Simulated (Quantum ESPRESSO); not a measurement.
# Magnetic state of RbCo2Se2 from several starts

Does RbCo2Se2 prefer parallel or opposed moments, or none?

Program: Quantum ESPRESSO 7.5. Level of theory: LDA; plane waves with GBRV 1.5 LDA potentials, no spin-orbit coupling. Results are calculated unless marked as measured.

## 1. Starting point

Symmetry: I4/mmm, No. 139, tetragonal system. The conventional cell has a = 3.917 Å, b = 3.917 Å, c = 13.952 Å, α = 90.00°, β = 90.00°, γ = 90.00°. Rb has 8 Se at 3.52 Å and 4 Rb at 3.92 Å nearest. Nearest to Co lie 4 Se at 2.36 Å. Nearest to Se lie 4 Co at 2.36 Å and 4 Rb at 3.52 Å. Farther neighbours and most contacts between anions are not listed.

The cell comes from Materials Project 2023-11-01, a database of computed structures, and need not be the stable phase.

## 2. Start 1: ferro ++

The signs are those of the starting moments on the seeded atoms, the atoms that are given a moment.

The input, pw.in:

```
&CONTROL
  calculation = 'scf'
  prefix = 'pwscf'
  outdir = './tmp'
  pseudo_dir = './pseudo'
  disk_io = 'nowf'
/
&SYSTEM
  ibrav = 0
  celldm(1) = 8
  nat = 5
  ntyp = 3
  ecutwfc = 40
  ecutrho = 280
  nbnd = 40
  occupations = 'smearing'
  smearing = 'fd'
  degauss = 0.00367493
  nspin = 2
  starting_magnetization(1) = 0
  starting_magnetization(2) = 0.1765
  starting_magnetization(3) = 0
/
&ELECTRONS
  conv_thr = 1d-08
  electron_maxstep = 150
  mixing_beta = 0.3
/
ATOMIC_SPECIES
Rb     85.4678 rb_lda_v1.uspp.F.UPF
Co     58.9332 co_lda_v1.2.uspp.F.UPF
Se     78.9710 se_lda_v1.uspp.F.UPF
CELL_PARAMETERS alat
  -0.4626793632745    0.4626793632745    1.6478676368394
   0.4626793632745   -0.4626793632745    1.6478676368394
   0.4626793632745    0.4626793632745   -1.6478676368394
ATOMIC_POSITIONS crystal
Rb      0.0000000000    0.0000000000    0.0000000000
Co      0.7500000000    0.2500000000    0.5000000000
Co      0.2500000000    0.7500000000    0.5000000000
Se      0.3440850000    0.3440850000    0.0000000000
Se      0.6559150000    0.6559150000    0.0000000000
K_POINTS automatic
8 8 8 0 0 0
```

Command:

```
OMP_NUM_THREADS=1 mpirun -n 4 pw.x -nk 4 -in pw.in > pw.out
```

Log:

```text
Program PWSCF v.7.5 starts

     Message from routine setup:
     using ibrav=0 with symmetry is DISCOURAGED, use correct ibrav instead

     K-points division:     npool     =       4
     Subspace diagonalization in iterative solution of the eigenvalue problem:

     G-vector sticks info
     --------------------
     sticks:   dense  smooth     PW     G-vecs:    dense   smooth      PW
     Sum        3069    1757    623                57063    24705    5223

     Using Slab Decomposition

     bravais-lattice index     =            0
     lattice parameter (alat)  =       8.0000  a.u.
     unit-cell volume          =     722.4579 (a.u.)^3
     number of atoms/cell      =            5
     number of atomic types    =            3
     number of electrons       =        55.00
     number of Kohn-Sham states=           40
     kinetic-energy cutoff     =      40.0000  Ry
     charge density cutoff     =     280.0000  Ry
     scf convergence threshold =      1.0E-08
     mixing beta               =       0.3000
     number of iterations used =            8  plain     mixing
     Exchange-correlation= SLA  PZ   NOGX NOGC
                           (   1   1   0   0   0   0   0)

     celldm(1)=   8.000000  celldm(2)=   0.000000  celldm(3)=   0.000000
     celldm(4)=   0.000000  celldm(5)=   0.000000  celldm(6)=   0.000000

     crystal axes: (cart. coord. in units of alat)
               a(1) = (  -0.462679   0.462679   1.647868 )
               a(2) = (   0.462679  -0.462679   1.647868 )
               a(3) = (   0.462679   0.462679  -1.647868 )

     reciprocal axes: (cart. coord. in units 2 pi/alat)
               b(1) = (  0.000000  1.080662  0.303422 )
               b(2) = (  1.080662  0.000000  0.303422 )
               b(3) = (  1.080662  1.080662  0.000000 )

     PseudoPot. # 1 for Rb read from file:
     rb_lda_v1.uspp.F.UPF
     Pseudo is Ultrasoft + core correction, Zval =  9.0
     Generated by new atomic code, or converted to UPF format
     Using radial grid of  881 points,  6 beta functions with:
                l(1) =   0
                l(2) =   0
                l(3) =   1
                l(4) =   1
                l(5) =   2
                l(6) =   2
     Q(r) pseudized with  8 coefficients,  rinner =    1.900   1.900   1.900
                                                       1.900   1.900

     PseudoPot. # 2 for Co read from file:
     co_lda_v1.2.uspp.F.UPF
     Pseudo is Ultrasoft + core correction, Zval = 17.0
     Generated by new atomic code, or converted to UPF format
     Using radial grid of  863 points,  6 beta functions with:
                l(1) =   0
                l(2) =   0
                l(3) =   1
                l(4) =   1
                l(5) =   2
                l(6) =   2
     Q(r) pseudized with  8 coefficients,  rinner =    1.200   1.200   1.200
                                                       1.200   1.200

     PseudoPot. # 3 for Se read from file:
     se_lda_v1.uspp.F.UPF
     Pseudo is Ultrasoft + core correction, Zval =  6.0
     Generated by new atomic code, or converted to UPF format
     Using radial grid of  877 points,  6 beta functions with:
                l(1) =   0
                l(2) =   0
                l(3) =   1
                l(4) =   1
                l(5) =   2
                l(6) =   2
     Q(r) pseudized with  8 coefficients,  rinner =    1.300   1.300   1.300
                                                       1.300   1.300

     atomic species   valence    mass     pseudopotential
     Rb                9.00    85.46780     Rb( 1.00)
     Co               17.00    58.93320     Co( 1.00)
     Se                6.00    78.97100     Se( 1.00)

     Starting magnetic structure
     atomic species   magnetization
     Rb              0.000
     Co              0.176
     Se              0.000

     16 Sym. Ops., with inversion, found

   Cartesian axes

     site n.     atom                  positions (alat units)
         1        Rb     tau(   1) = (   0.0000000   0.0000000   0.0000000  )
         2        Co     tau(   2) = (  -0.0000000   0.4626794   0.8239338  )
         3        Co     tau(   3) = (   0.4626794  -0.0000000   0.8239338  )
         4        Se     tau(   4) = (  -0.0000000  -0.0000000   1.1340131  )
         5        Se     tau(   5) = (   0.0000000   0.0000000   2.1617222  )

     number of k points=    59  Fermi-Dirac smearing, width (Ry)=  0.0037
                       cart. coord. in units 2pi/alat
        k(    1) = (   0.0000000   0.0000000   0.0000000), wk =   0.0019531
        k(    2) = (   0.1350827   0.1350827   0.0000000), wk =   0.0078125
        k(    3) = (   0.2701655   0.2701655   0.0000000), wk =   0.0078125
        k(    4) = (   0.4052482   0.4052482   0.0000000), wk =   0.0078125
        k(    5) = (  -0.5403310  -0.5403310   0.0000000), wk =   0.0039062
        [... 54 further k-points ...]

     Dense  grid:    57063 G-vectors     FFT dimensions: (  75,  75,  75)

     Smooth grid:    24705 G-vectors     FFT dimensions: (  60,  60,  60)

     Check: negative core charge=   -0.000014
     Generating pointlists ...
     new r_m :   0.3432 (alat units)  2.7455 (a.u.) for type    1
     new r_m :   0.2298 (alat units)  1.8380 (a.u.) for type    2
     new r_m :   0.2298 (alat units)  1.8380 (a.u.) for type    3

     Initial potential from superposition of free atoms

     starting charge      52.4955, renormalised to      55.0000

     negative rho (up, down):  3.366E-02 3.366E-02
     Starting wfcs are   44 randomized atomic wfcs

     Self-consistent Calculation

     iteration #  1     ecut=    40.00 Ry     beta= 0.30
     Davidson diagonalization with overlap
     ethr =  1.00E-02,  avg # of iterations =  3.8

     negative rho (up, down):  3.275E-02 3.278E-02

     total energy              =    -723.90564605 Ry
     estimated scf accuracy    <      33.08362657 Ry

     total magnetization       =     2.55 Bohr mag/cell
     absolute magnetization    =     3.14 Bohr mag/cell

     iteration #  2     ecut=    40.00 Ry     beta= 0.30
     Davidson diagonalization with overlap
     ethr =  1.00E-02,  avg # of iterations =  3.1

     negative rho (up, down):  3.164E-02 3.171E-02

     total energy              =    -734.53650634 Ry
     estimated scf accuracy    <      42.70925244 Ry

     total magnetization       =     0.18 Bohr mag/cell
     absolute magnetization    =     0.39 Bohr mag/cell

     iteration #  3     ecut=    40.00 Ry     beta= 0.30
     Davidson diagonalization with overlap
     ethr =  1.00E-02,  avg # of iterations =  2.0

     negative rho (up, down):  3.225E-02 3.227E-02

     total energy              =    -735.53762381 Ry
     estimated scf accuracy    <       5.80102831 Ry

     total magnetization       =     1.07 Bohr mag/cell
     absolute magnetization    =     1.17 Bohr mag/cell

     [... further iterations left out ...]

     iteration # 13     ecut=    40.00 Ry     beta= 0.30
     Davidson diagonalization with overlap
     ethr =  2.37E-07,  avg # of iterations =  1.9

     negative rho (up, down):  3.221E-02 3.220E-02

     total energy              =    -736.49980540 Ry
     estimated scf accuracy    <       0.00001590 Ry

     total magnetization       =     2.20 Bohr mag/cell
     absolute magnetization    =     2.25 Bohr mag/cell

     iteration # 14     ecut=    40.00 Ry     beta= 0.30
     Davidson diagonalization with overlap
     ethr =  2.89E-08,  avg # of iterations =  4.7

     negative rho (up, down):  3.221E-02 3.220E-02

     total energy              =    -736.49981206 Ry
     estimated scf accuracy    <       0.00000291 Ry

     total magnetization       =     2.19 Bohr mag/cell
     absolute magnetization    =     2.24 Bohr mag/cell

     iteration # 15     ecut=    40.00 Ry     beta= 0.30
     Davidson diagonalization with overlap
     ethr =  5.30E-09,  avg # of iterations =  2.1

     negative rho (up, down):  3.221E-02 3.220E-02

     total energy              =    -736.49981434 Ry
     estimated scf accuracy    <       0.00000027 Ry

     total magnetization       =     2.20 Bohr mag/cell
     absolute magnetization    =     2.25 Bohr mag/cell

     iteration # 16     ecut=    40.00 Ry     beta= 0.30
     Davidson diagonalization with overlap
     ethr =  4.89E-10,  avg # of iterations =  2.2

     negative rho (up, down):  3.222E-02 3.220E-02

     Magnetic moment per site  (integrated on atomic sphere of radius R)
     atom   1 (R=0.343)  charge=  7.8762  magn=  0.0200
     atom   2 (R=0.230)  charge= 15.3308  magn=  0.9723
     atom   3 (R=0.230)  charge= 15.3308  magn=  0.9723
     atom   4 (R=0.230)  charge=  3.3649  magn=  0.0406
     atom   5 (R=0.230)  charge=  3.3649  magn=  0.0406

     End of self-consistent calculation

     Number of k-points >= 100: set verbosity='high' to print the bands.

     the Fermi energy is     8.9111 ev

!    total energy              =    -736.49981438 Ry
     estimated scf accuracy    <          4.9E-09 Ry
     smearing contrib. (-TS)   =      -0.00239915 Ry
     internal energy E=F+TS    =    -736.49741523 Ry

     The total energy is F=E-TS. E is the sum of the following terms:
     one-electron contribution =    -681.23957577 Ry
     hartree contribution      =     361.61189993 Ry
     xc contribution           =    -136.28663511 Ry
     ewald contribution        =    -280.58310428 Ry

     total magnetization       =     2.20 Bohr mag/cell
     absolute magnetization    =     2.25 Bohr mag/cell

     convergence has been achieved in  16 iterations

=------------------------------------------------------------------------------=
   JOB DONE.
=------------------------------------------------------------------------------=
```

Run time: 2.1 min. Hardware: 4 MPI ranks of AMD EPYC 9R14 (Zen 4), shared host; peak memory 0.87 GiB.

Spin moment in the atom's sphere by atom:

```tsv
atom	spin moment in the atom's sphere (μB)
Rb1	0.020
Co2	0.972
Co3	0.972
Se4	0.041
Se5	0.041
```

Numbers from this step:

```yaml
smearing_term_ts: 0.03264 eV
magnetization: 2.203 μB
absolute_magnetization: 2.253 μB
final_state: ferromagnetic
```

## 3. Run 2 (antiferro q=(0,1/2,0) +−+−)

This order needs a doubled cell of 10 atoms. The wavevector q is in fractions of the reciprocal vectors of the crystal's primitive cell, as the cells of these inputs are built from it; moments change sign between cells as cos(2π q·R).

The input, pw.in:

```
&CONTROL
  calculation = 'scf'
  prefix = 'pwscf'
  outdir = './tmp'
  pseudo_dir = './pseudo'
  disk_io = 'nowf'
/
&SYSTEM
  ibrav = 0
  celldm(1) = 8
  nat = 10
  ntyp = 4
  ecutwfc = 40
  ecutrho = 280
  nbnd = 70
  occupations = 'smearing'
  smearing = 'fd'
  degauss = 0.00367493
  nspin = 2
  starting_magnetization(1) = 0
  starting_magnetization(2) = 0.1765
  starting_magnetization(3) = -0.1765
  starting_magnetization(4) = 0
/
&ELECTRONS
  conv_thr = 2d-08
  electron_maxstep = 150
  mixing_beta = 0.3
/
ATOMIC_SPECIES
Rb     85.4678 rb_lda_v1.uspp.F.UPF
Co1    58.9332 co_lda_v1.2.uspp.F.UPF
Co2    58.9332 co_lda_v1.2.uspp.F.UPF
Se     78.9710 se_lda_v1.uspp.F.UPF
CELL_PARAMETERS alat
  -0.4626793632745    0.4626793632745    1.6478676368394
   0.9253587265491   -0.9253587265491    3.2957352736788
   0.4626793632745    0.4626793632745   -1.6478676368394
ATOMIC_POSITIONS crystal
Rb      0.0000000000    0.0000000000    0.0000000000
Rb      0.0000000000    0.5000000000    0.0000000000
Co1     0.7500000000    0.1250000000    0.5000000000
Co2     0.7500000000    0.6250000000    0.5000000000
Co1     0.2500000000    0.3750000000    0.5000000000
Co2     0.2500000000    0.8750000000    0.5000000000
Se      0.3440850000    0.1720425000    0.0000000000
Se      0.3440850000    0.6720425000    0.0000000000
Se      0.6559150000    0.3279575000    0.0000000000
Se      0.6559150000    0.8279575000    0.0000000000
K_POINTS automatic
8 4 8 0 0 0
```

Log:

```text
[banner, memory and clock lines left out]
Program PWSCF v.7.5 starts

     Message from routine setup:
     using ibrav=0 with symmetry is DISCOURAGED, use correct ibrav instead

     bravais-lattice index     =            0
     lattice parameter (alat)  =       8.0000  a.u.
     unit-cell volume          =    1444.9158 (a.u.)^3
     number of atoms/cell      =           10
     number of atomic types    =            4
     number of electrons       =       110.00
     number of Kohn-Sham states=           70
     kinetic-energy cutoff     =      40.0000  Ry
     charge density cutoff     =     280.0000  Ry
     scf convergence threshold =      2.0E-08
     mixing beta               =       0.3000
     number of iterations used =            8  plain     mixing
     Exchange-correlation= SLA  PZ   NOGX NOGC
                           (   1   1   0   0   0   0   0)

     celldm(1)=   8.000000  celldm(2)=   0.000000  celldm(3)=   0.000000
     celldm(4)=   0.000000  celldm(5)=   0.000000  celldm(6)=   0.000000

     crystal axes: (cart. coord. in units of alat)
               a(1) = (  -0.462679   0.462679   1.647868 )
               a(2) = (   0.925359  -0.925359   3.295735 )
               a(3) = (   0.462679   0.462679  -1.647868 )

     reciprocal axes: (cart. coord. in units 2 pi/alat)
               b(1) = (  0.000000  1.080662  0.303422 )
               b(2) = (  0.540331  0.000000  0.151711 )
               b(3) = (  1.080662  1.080662  0.000000 )

     PseudoPot. # 1 for Rb read from file:
     rb_lda_v1.uspp.F.UPF
     Pseudo is Ultrasoft + core correction, Zval =  9.0

     PseudoPot. # 2 for Co read from file:
     co_lda_v1.2.uspp.F.UPF
     Pseudo is Ultrasoft + core correction, Zval = 17.0

     PseudoPot. # 3 for Co read from file:
     co_lda_v1.2.uspp.F.UPF
     Pseudo is Ultrasoft + core correction, Zval = 17.0

     PseudoPot. # 4 for Se read from file:
     se_lda_v1.uspp.F.UPF
     Pseudo is Ultrasoft + core correction, Zval =  6.0

     atomic species   valence    mass     pseudopotential
     Rb                9.00    85.46780     Rb( 1.00)
     Co1              17.00    58.93320     Co( 1.00)
     Co2              17.00    58.93320     Co( 1.00)
     Se                6.00    78.97100     Se( 1.00)

     Starting magnetic structure
     atomic species   magnetization
     Rb              0.000
     Co1             0.176
     Co2            -0.176
     Se              0.000

      4 Sym. Ops., with inversion, found ( 2 have fractional translation)

   Cartesian axes

     site n.     atom                  positions (alat units)
         1        Rb     tau(   1) = (   0.0000000   0.0000000   0.0000000  )
         2        Rb     tau(   2) = (   0.4626794  -0.4626794   1.6478676  )
         3        Co1    tau(   3) = (   0.0000000   0.4626794   0.8239338  )
         4        Co2    tau(   4) = (   0.4626794  -0.0000000   2.4718015  )
         5        Co1    tau(   5) = (   0.4626794  -0.0000000   0.8239338  )
         6        Co2    tau(   6) = (   0.9253587  -0.4626794   2.4718015  )
         7        Se     tau(   7) = (   0.0000000  -0.0000000   1.1340131  )
         8        Se     tau(   8) = (   0.4626794  -0.4626794   2.7818807  )
         9        Se     tau(   9) = (   0.0000000  -0.0000000   2.1617222  )
        10        Se     tau(  10) = (   0.4626794  -0.4626794   3.8095898  )

     number of k points=    78  Fermi-Dirac smearing, width (Ry)=  0.0037
                       cart. coord. in units 2pi/alat
        k(    1) = (   0.0000000   0.0000000   0.0000000), wk =   0.0039062
        k(    2) = (   0.1350827   0.1350827   0.0000000), wk =   0.0156250
        k(    3) = (   0.2701655   0.2701655   0.0000000), wk =   0.0156250
        k(    4) = (   0.4052482   0.4052482   0.0000000), wk =   0.0156250
        k(    5) = (  -0.5403310  -0.5403310   0.0000000), wk =   0.0078125
        [... 73 further k-points ...]

     Dense  grid:   114247 G-vectors     FFT dimensions: (  75, 160,  75)

     Smooth grid:    49409 G-vectors     FFT dimensions: (  60, 120,  60)

     Check: negative core charge=   -0.000014
     Generating pointlists ...
     new r_m :   0.3432 (alat units)  2.7455 (a.u.) for type    1
     new r_m :   0.2298 (alat units)  1.8380 (a.u.) for type    2
     new r_m :   0.2298 (alat units)  1.8380 (a.u.) for type    3
     new r_m :   0.2298 (alat units)  1.8380 (a.u.) for type    4

     Initial potential from superposition of free atoms

     starting charge     104.9910, renormalised to     110.0000

     negative rho (up, down):  6.720E-02 6.720E-02
     Starting wfcs are   88 randomized atomic wfcs

     Self-consistent Calculation

     iteration #  1     ecut=    40.00 Ry     beta= 0.30
     Davidson diagonalization with overlap
     ethr =  1.00E-02,  avg # of iterations =  3.6

     negative rho (up, down):  6.544E-02 6.544E-02

     total energy              =   -1447.90761916 Ry
     estimated scf accuracy    <      65.94324187 Ry

     total magnetization       =     0.00 Bohr mag/cell
     absolute magnetization    =     6.74 Bohr mag/cell

     iteration #  2     ecut=    40.00 Ry     beta= 0.30
     Davidson diagonalization with overlap
     ethr =  1.00E-02,  avg # of iterations =  3.3

     negative rho (up, down):  6.354E-02 6.354E-02

     total energy              =   -1469.34928384 Ry
     estimated scf accuracy    <      83.43013630 Ry

     total magnetization       =     0.00 Bohr mag/cell
     absolute magnetization    =     0.62 Bohr mag/cell

     [... further iterations left out ...]

     iteration # 24     ecut=    40.00 Ry     beta= 0.30
     Davidson diagonalization with overlap
     ethr =  2.87E-11,  avg # of iterations =  2.0

     negative rho (up, down):  6.431E-02 6.431E-02

     total energy              =   -1472.98588291 Ry
     estimated scf accuracy    <       0.00000002 Ry

     total magnetization       =     0.01 Bohr mag/cell
     absolute magnetization    =     4.20 Bohr mag/cell

     iteration # 25     ecut=    40.00 Ry     beta= 0.30
     Davidson diagonalization with overlap
     ethr =  1.95E-11,  avg # of iterations =  3.6

     negative rho (up, down):  6.431E-02 6.431E-02

     Magnetic moment per site  (integrated on atomic sphere of radius R)
     atom   1 (R=0.343)  charge=  7.8764  magn=  0.0000
     atom   2 (R=0.343)  charge=  7.8764  magn=  0.0000
     atom   3 (R=0.230)  charge= 15.3298  magn=  0.9328
     atom   4 (R=0.230)  charge= 15.3298  magn= -0.9325
     atom   5 (R=0.230)  charge= 15.3298  magn=  0.9328
     atom   6 (R=0.230)  charge= 15.3298  magn= -0.9325
     atom   7 (R=0.230)  charge=  3.3657  magn=  0.0315
     atom   8 (R=0.230)  charge=  3.3657  magn= -0.0315
     atom   9 (R=0.230)  charge=  3.3657  magn=  0.0315
     atom  10 (R=0.230)  charge=  3.3657  magn= -0.0315

     End of self-consistent calculation

     Number of k-points >= 100: set verbosity='high' to print the bands.

     the Fermi energy is     9.0176 ev

!    total energy              =   -1472.98588299 Ry
     estimated scf accuracy    <          3.2E-09 Ry
     smearing contrib. (-TS)   =      -0.00854019 Ry
     internal energy E=F+TS    =   -1472.97734279 Ry

     The total energy is F=E-TS. E is the sum of the following terms:
     one-electron contribution =   -1362.37447915 Ry
     hartree contribution      =     723.12766536 Ry
     xc contribution           =    -272.56432044 Ry
     ewald contribution        =    -561.16620856 Ry

     total magnetization       =     0.00 Bohr mag/cell
     absolute magnetization    =     4.20 Bohr mag/cell

     convergence has been achieved in  25 iterations
```

Wall time 16 min (4 MPI ranks); peak memory 2.2 GiB; 64 min of CPU time.

Spin moment in the atom's sphere by atom:

```tsv
atom	spin moment in the atom's sphere (μB)
Rb1	0.000
Rb2	0.000
Co3	0.933
Co4	-0.932
Co5	0.933
Co6	-0.932
Se7	0.032
Se8	-0.032
Se9	0.032
Se10	-0.032
```

Numbers from this step:

| Item | Value |
| --- | --- |
| smearing term TS | 0.1162 eV |
| magnetization | 0 μB |
| absolute magnetization | 4.203 μB |
| final state | antiferromagnetic |

(Continued in part 2 of 2.)

[Logs and program files are shortened in this print: banners, set-up blocks, solver, clock and traceback lines can be left out without a mark of their own.]

[Logs are printed without paths, hosts, clocks, repeated set-up lines and the standing remarks that a program may print on its own settings, such as how far it seeks lower states.]

[Hosts, paths, dates, database ids (printed as entryN), source tags and the programs' standing remarks are cut or masked in the printed files.]

[Where a cell is said to come from a database of computed structures, the database is the Materials Project.]
